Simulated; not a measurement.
**Debugging a many-body input for CdGa2Se4 (I-4)**

A first try at the G0W0 gap of CdGa2Se4 (I-4), what the program said, and an input that works.

Method: G0W0 on LDA, plane waves, PAW; PAW set soft_1.

## Step 1: Set-up

It takes space group I-4 (No. 82, tetragonal). Conventional cell: a = 5.743 Å, b = 5.743 Å, c = 10.730 Å, α = 90.00°, β = 90.00°, γ = 90.00°. Nearest to Cd lie 4 Se at 2.62 Å. Nearest to Ga lie 4 Se at 2.41 Å. Ga has 4 Se at 2.41 Å nearest. Nearest to Se lie 2 Ga at 2.41 Å and 1 Cd at 2.62 Å. Farther neighbours and most contacts between anions are not listed.

Geometry: measured cell, ions relaxed with LDA. The runs that relaxed it are not among those shown.

## Step 2: First try

input.yaml

```yaml
crystal:
  lattice:
    - [-2.8715, 2.8715, 5.365]
    - [2.8715, -2.8715, 5.365]
    - [2.8715, 2.8715, -5.365]
  atoms:
    - { symbol: Cd, position: [0.0, 0.0, 0.0] }
    - { symbol: Ga, position: [0.75, 0.25, 0.5] }
    - { symbol: Ga, position: [0.5, 0.5, 0.0] }
    - { symbol: Se, position: [0.3968223947, 0.4127217185, 0.5321185267] }
    - { symbol: Se, position: [0.5872782815, 0.1193968083, -0.0158993237] }
    - { symbol: Se, position: [0.8806031917, 0.864703868, 0.4678814733] }
    - { symbol: Se, position: [0.135296132, 0.6031776053, 1.0158993237] }
kpoints:
  mp_grid: { grid: [4, 4, 4] }
hamiltonian:
  xc: lda
  pseudopotentials: { kind: paw, paw: { folder: soft_1 }, xc_functional: pbe }
scf:
  occupations: { method: fixed }
gw:
  n_empty_bands: 287
  ecut_chi: 10
  qp_bands: [v2, c2]
  qp_kpoints: band_edges
  screening: { model: contour_deformation }
```

The run is started by

```bash
$ dft run input.yaml --threads 2 --pin off --max-ram 92160MiB --backend cuda --events-out ev --progress --plain --runs-dir out --devices 1 --max-vram 13GiB
```

Numbers of over 12 decimals in the logs are rounded to 6 here.

Output:

```text
GPUs: using 1 of 1 available (devices: 1).
Engine: dft, x86_64-unknown-linux-gnu
Pseudopotentials: kind: paw
Pseudopotential: Cd, paw, valence charge 20, recommended cutoff 420 eV (normal), soft_1/Cd.paw
Pseudopotential: Ga, paw, valence charge 13, recommended cutoff 420 eV (normal), soft_1/Ga.paw
Pseudopotential: Se, paw, valence charge 16, recommended cutoff 420 eV (normal), soft_1/Se.paw
Functional definition: SPW92
  exchange = slater_x
  correlation = pw_c
device memory: the entry about to start is reckoned to put 3.0 GiB on a device that reports 29.5 GiB free (of which the cap on the GPU budget leaves the run 13.0 GiB)
GPU FFT provider: cuFFT
GPU libraries: cuBLAS 13.8.2, cuFFT 12.4.0, cuSOLVER 12.3.4
Crystal: 7 atoms, lattice volume = 176.949 Å³
Basis set: ecut = 420 eV, 3457 PW (Γ)
Bands: 66, of which v1, the nominal top of the filled ones, is band 55 counted from 1 (54 counted from 0)
Symmetry: 4 space group operations
Space group: I-4 (ITA 82), of the structure as read, at distance tolerance 5.6e-5 Å
k-points: 14 of 64 (time reversal used)
Non-local potential: Cd, projectors of the file, l = 0: 3, l = 1: 2, l = 2: 2, l = 3: 1
Non-local potential: Ga, projectors of the file, l = 0: 2, l = 1: 2, l = 2: 3, l = 3: 1
Non-local potential: Se, projectors of the file, l = 0: 2, l = 1: 2, l = 2: 3, l = 3: 1
PAW form: soft (Blöchl's): semilocal exchange-correlation on the pseudo side does not see the compensation charge
PAW frozen core: Cd, regenerated for the run's functional, and the local potential with it (the file was generated under x = pbe(κ = 0.804, μ = 0.219515), c = pbe(β = 0.066725))
PAW frozen core: Ga, regenerated for the run's functional, and the local potential with it (the file was generated under x = pbe(κ = 0.804, μ = 0.219515), c = pbe(β = 0.066725))
PAW frozen core: Se, regenerated for the run's functional, and the local potential with it (the file was generated under x = pbe(κ = 0.804, μ = 0.219515), c = pbe(β = 0.066725))
PAW one-centre angular grid: Cd, 590 points (default); XC on 64 Gauss nodes
PAW one-centre angular grid: Ga, 590 points (default); XC on 64 Gauss nodes
PAW one-centre angular grid: Se, 590 points (default); XC on 64 Gauss nodes
Initial density: superposition of atomic densities (chi_scale 0.1, normalization cell, long waves kept (reshape's long-wave potential 0.03 eV rms))
Initial wavefunctions: pseudopotential atomic-orbital guess
GPU buffer pool allocated for 91125 grid points (all kernels)
GPU transforms: local potential and band sums: pruned to the plane-wave sphere, on 45×45×45
Functional: x = slater, c = lda
SCF iter   1: F=—  HF=-37070.924277 eV  |F-HF|=—  |Δ(HF+E_count)|=         —  Δρ=5.37e-2  dr2=5.23e0  ethr=3.10e-3  ⟨swp⟩=4.9  Hψ=2721  notcnv=0  defer=121
preconditioner: auto → Resta (q_TF=auto, 2.520 Å⁻¹)  ε∞=3.3  [insulator: Δε(μ)=1.062 eV  Ē_g=14.433 eV  n_scr=60 (ndim 8)  ℏωp=22.0 eV  f_vac=0.048  ε∞_Penn≈3.3]
SCF iter   2: F=—  HF=-37069.281261 eV  |F-HF|=—  |Δ(HF+E_count)|=    1.64e0  Δρ=2.11e-2  dr2=6.06e-1  ethr=3.10e-3  ⟨swp⟩=2.9  Hψ=1925  notcnv=0  defer=121
SCF iter   3: F=—  HF=-37069.013174 eV  |F-HF|=—  |Δ(HF+E_count)|=   2.68e-1  Δρ=8.61e-3  dr2=1.01e-1  ethr=5.51e-4  ⟨swp⟩=2.1  Hψ=1328  notcnv=0  defer=120
SCF iter   4: F=—  HF=-37068.980268 eV  |F-HF|=—  |Δ(HF+E_count)|=   3.29e-2  Δρ=2.12e-3  dr2=7.83e-3  ethr=9.16e-5  ⟨swp⟩=2.6  Hψ=1502  notcnv=0  defer=126
SCF iter   5: F=—  HF=-37068.978670 eV  |F-HF|=—  |Δ(HF+E_count)|=   1.60e-3  Δρ=8.31e-4  dr2=1.55e-3  ethr=7.12e-6  ⟨swp⟩=2.1  Hψ=1366  notcnv=0  defer=126
SCF iter   6: F=—  HF=-37068.978855 eV  |F-HF|=—  |Δ(HF+E_count)|=   1.85e-4  Δρ=2.53e-4  dr2=1.53e-4  ethr=1.41e-6  ⟨swp⟩=2.0  Hψ=1324  notcnv=0  defer=126
SCF iter   7: F=—  HF=-37068.978873 eV  |F-HF|=—  |Δ(HF+E_count)|=   1.86e-5  Δρ=5.57e-5  dr2=7.00e-6  ethr=1.39e-7  ⟨swp⟩=2.4  Hψ=1602  notcnv=0  defer=71
[...]
Σ components = -37068.978878   (vs F -37068.978878, Δ=0.00e0)
--- Band table (eV; the first three rows and the last of 14) ---
  k-point 0: bands = [... 51 lower, 4.6536, 6.3067, 6.4454, 6.4454, 7.7320, 9.3194, 9.3864, 11.3160, ... 7 higher]
  k-point 1: bands = [... 51 lower, 5.0844, 5.3872, 5.7909, 6.2771, 9.2225, 9.4475, 10.1825, 10.8960, ... 7 higher]
  k-point 2: bands = [... 51 lower, 5.5444, 5.7386, 5.9996, 6.0807, 8.4506, 8.8015, 10.1226, 11.0480, ... 7 higher]
  k-point 13: bands = [... 51 lower, 5.1140, 5.1140, 5.5936, 5.5936, 8.9140, 9.0677, 9.3496, 9.3496, ... 7 higher]
--- G₀W₀: contour deformation, 7 samples at zero and on the imaginary axis and 2 off it, 64 q-points, 287 empty bands' worth ---
  eigenvalues of the whole cell's RPA ε∞ on this k-mesh (on a slab, of 1 + 4πα/V) = 8.9767, 9.2899, 9.2899; static W/v taken at q = 0 is 0.108803
  bands read: the sum over 342 bands ends inside a degenerate multiplet in 1 slot, whose members it reads at an even weight; the widest, k=13: bands 342 to 343 (counted from 1) at 1/2 each
  gw.qp_kpoints: band_edges: 12 of 14 stored k-points solved, in 1 pass; an edge of the gap read off the rows below is read off those points alone
    valence top: of the k-points left out ik 8 came nearest to being solved in a further pass, in band 55 (counted from 1, as in the quasiparticle table): it holds the edge there only if its correction is more favourable than any solved in that band by at least 0.599 eV; those differ by 0.105 eV
    conduction bottom: of the k-points left out ik 8 came nearest to being solved in a further pass, in band 56 (counted from 1, as in the quasiparticle table): it holds the edge there only if its correction is more favourable than any solved in that band by at least 1.136 eV; those differ by 0.374 eV
  `?` marks the rows in doubt; gw_qp.tsv's column doubts and the gw_qp event give each row's grounds
    ik  band        ε_KS         Σx   Σc(E_QP)       V_xc       Z   E_QP_lin       E_QP  E_QP is
     0    54      6.4454   -18.6499     2.2016   -16.6224  0.8033     6.6189     6.6194  root
     0    55      6.4454   -18.6499     2.2016   -16.6224  0.8033     6.6189     6.6194  root
     0    56      7.7320   -10.3393    -2.7001   -14.4087  0.8162     9.1115     9.1013  root
     0    57      9.3194    -8.9819    -3.2615   -13.4376  0.8075    10.5772    10.5136  root ?
     1    54      5.7909   -17.2540     2.4803   -14.8693  0.7890     5.8863     5.8866  root
     1    55      6.2771   -18.3631     2.3134   -16.2001  0.7997     6.4271     6.4275  root
     1    56      9.2225   -11.0927    -2.9650   -15.5410  0.8061    10.7229    10.7058  root
     1    57      9.4475    -8.3706    -3.2889   -12.7982  0.8087    10.6342    10.5862  root
     2    54      5.9996   -17.9045     2.4170   -15.6407  0.7957     6.1523     6.1528  root
     2    55      6.0807   -17.9226     2.4518   -15.6168  0.7941     6.2262     6.2266  root
     2    56      8.4506    -9.8605    -2.9370   -14.2242  0.8140     9.8875     9.8772  root
     2    57      8.8015    -9.8527    -3.0037   -14.1780  0.8107    10.1535    10.1231  root ?
     3    54      6.0241   -18.0811     2.3102   -15.9148  0.7978     6.1676     6.1680  root
     3    55      6.2782   -18.0503     2.2884   -15.9148  0.7988     6.4307     6.4311  root
     3    56      9.0072   -11.2397    -2.8234   -15.4955  0.8088    10.4541    10.4396  root
     3    57      9.7900    -9.4997    -3.3206   -14.1440  0.8033    11.1499    11.1136  root ?
     4    54      5.7209   -17.8175     2.5277   -15.3859  0.7909     5.8168     5.8171  root
[...]
7    57      9.4212    -9.1796    -3.2567   -13.6418  0.8075    10.6952    10.6267  root ?
[...]
9    56      8.7862   -10.2931    -2.9121   -14.4527  0.8120    10.1261    10.0338  root ?
     9    57      9.2670    -9.0781    -3.2311   -13.5210  0.8080    10.5497    10.4789  root ?
[...]
10    57      9.4137    -9.3777    -3.2591   -13.8563  0.8069    10.7087    10.6331  root ?
[...]
11    55      6.1407   -17.8604     2.4492   -15.5336  0.7944     6.2629     6.2632  root
    11    56      9.4852   -10.3910    -3.1698   -15.0364  0.8043    10.9807    10.9607  root
    11    57      9.9830   -10.1691    -3.3945   -15.1025  0.8000    11.5517    11.5219  root
    13    54      5.5936   -17.4297     2.6290   -14.8700  0.7864     5.6628     5.6630  root
    13    55      5.5936   -17.4297     2.6290   -14.8700  0.7864     5.6628     5.6630  root
    13    56      8.9140    -9.1314    -3.1444   -13.4625  0.8104    10.1597    10.1007  root ?
    13    57      9.0677    -9.6145    -3.1888   -14.0394  0.8087    10.3886    10.3038  root ?
[key lines of the parts left out:]
SCF converged after 9 iterations
Free energy (F): -37068.978878 eV
Fermi energy:    6.445402 eV
```

It took 56 s on 1 × NVIDIA H100 80GB HBM3 (shared by 6 runs) with 2 threads of AMD EPYC 7R13 (Zen 3), shared host; peak memory 1.5 GiB.

The column dr2 measures how far the density is from self-consistency, as an energy; F and HF (Harris–Foulkes) agree once it is small.

**Diagnosis.**

The run ended normally, though the input holds a fault or crude settings.

The fault: screening cutoff of 10 eV. Nearly all local fields and short-range correlation are left out.

It printed a gap of 2.48 eV, which is an artefact of the settings.

## Step 3: A better input

G0W0 replaces the xc potential by the self-energy, built once from these orbitals. Only a window of levels is corrected, while the sums run over the empty bands that the input names. This step takes PAW set soft_1 files.

Edit input.yaml of step 2 so:

```diff
@@ -21,4 +21,4 @@
 gw:
-  n_empty_bands: 287
-  ecut_chi: 10
+  n_empty_bands: 450
+  ecut_chi: 108
   qp_bands: [v2, c2]
```

Output:

```text
GPUs: using 1 of 1 available (devices: 1).
[...]
GPU FFT provider: cuFFT
GPU libraries: cuBLAS 13.8.2, cuFFT 12.4.0, cuSOLVER 12.3.4
Crystal: 7 atoms, lattice volume = 176.949 Å³
Basis set: ecut = 420 eV, 3457 PW (Γ)
Bands: 66, of which v1, the nominal top of the filled ones, is band 55 counted from 1 (54 counted from 0)
[... 1 set-up line as in the run before ...]
[...]
k-points: 14 of 64 (time reversal used)
[...]
GPU buffer pool allocated for 91125 grid points (all kernels)
[...]
SCF iter   1: F=—  HF=-37070.924277 eV  |F-HF|=—  |Δ(HF+E_count)|=         —  Δρ=5.37e-2  dr2=5.23e0  ethr=3.10e-3  ⟨swp⟩=4.9  Hψ=2721  notcnv=0  defer=121
[...]
SCF iter   9: F=-37068.978878 eV  HF=-37068.978878 eV  |F-HF|=2.37e-8  |Δ(HF+E_count)|=   3.99e-7  Δρ=5.68e-6  dr2=5.96e-8  ethr=9.09e-11  ⟨swp⟩=10.9  Hψ=4193  notcnv=0
SCF 1 converged in 9 iterations: F = -37068.978878 eV  dr2 = 5.96e-8
[...]
0    54      6.4454   -18.6499     1.6205   -16.6224  0.7576     6.0348     6.0383  root
     0    55      6.4454   -18.6499     1.6205   -16.6224  0.7576     6.0348     6.0383  root
     0    56      7.7320   -10.3393    -3.4168   -14.4087  0.7858     8.3925     8.3845  root
     0    57      9.3194    -8.9819    -3.8564   -13.4376  0.7780     9.9267     9.9186  root
     1    54      5.7909   -17.2540     1.9166   -14.8693  0.7458     5.3170     5.3228  root
     1    55      6.2771   -18.3631     1.7324   -16.2001  0.7541     5.8424     5.8465  root
     1    56      9.2225   -11.0927    -3.7605   -15.5410  0.7694     9.9214     9.9103  root
     1    57      9.4475    -8.3706    -3.8763   -12.7982  0.7818    10.0055     9.9988  root
[...]
13    54      5.5936   -17.4297     2.0726   -14.8700  0.7428     5.0999     5.1065  root
    13    55      5.5936   -17.4297     2.0726   -14.8700  0.7428     5.0999     5.1065  root
    13    56      8.9140    -9.1314    -3.7452   -13.4625  0.7815     9.5071     9.4998  root
    13    57      9.0677    -9.6145    -3.7858   -14.0394  0.7769     9.7159     9.7067  root
[key lines of the parts left out:]
SCF converged after 9 iterations
Free energy (F): -37068.978878 eV
Fermi energy:    6.445402 eV
```

Run time: 77 s. Hardware: 1 × NVIDIA H100 80GB HBM3 (shared by 6 runs) with 2 threads; peak memory 2.2 GiB.

This step gave:

```
bands summed                                 : 505
RPA ε∞ on this mesh (eigenvalues)            : 7.954, 8.292, 8.292
plane waves in the screening matrix          : 437
q-points in the mesh                         : 64
G0W0 gap on the mesh                         : 2.346 eV
k of the valence top                         : 0, 0, 0
k of the conduction bottom                   : 0, 0, 0
starting gap on the mesh                     : 1.287 eV
Z at the valence top                         : 0.7576
Z at the conduction bottom                   : 0.7858
least direct G0W0 gap on the computed points : 2.346 eV
```

The gap on the mesh goes from 1.29 eV to 2.35 eV, a correction of +1.06 eV. Between the two edge states, bare exchange in place of the xc potential would open the gap by 6.10 eV, and correlation takes back 5.04 eV.

## Step 4: Outcome

```json
{
  "first try": "converged after 56 s",
  "better run": "G0W0 gap on the mesh 2.35 eV (4×4×4 mesh, 450 empty bands, screening to 108 eV, PAW set soft_1 files)"
}
```

The second run differs in: empty bands and screening cutoff (eV). Bands and cutoff are finite, so the gap is not at the basis limit. The miss can reach some tenths of an eV and take either sign; the mesh is an error of its own. The many-body steps are scalar-relativistic: spin-orbit coupling is not in them.

[Paths, hosts, dates, memory and timing lines, banners, echoed tables and standing remarks are left out of the program output.]

[Logs are printed without paths, hosts, clocks, repeated set-up lines and the standing remarks that a program may print on its own settings, such as how far it seeks lower states.]

[Runs of the session that timed out or met a known fault of the program may be left out.]

[Cells called generated may have been cut or substituted from an entry of the Crystallography Open Database or the Materials Project.]

[Hosts, paths, dates, database ids (printed as entryN), source tags and the programs' standing remarks are cut or masked in the printed files.]
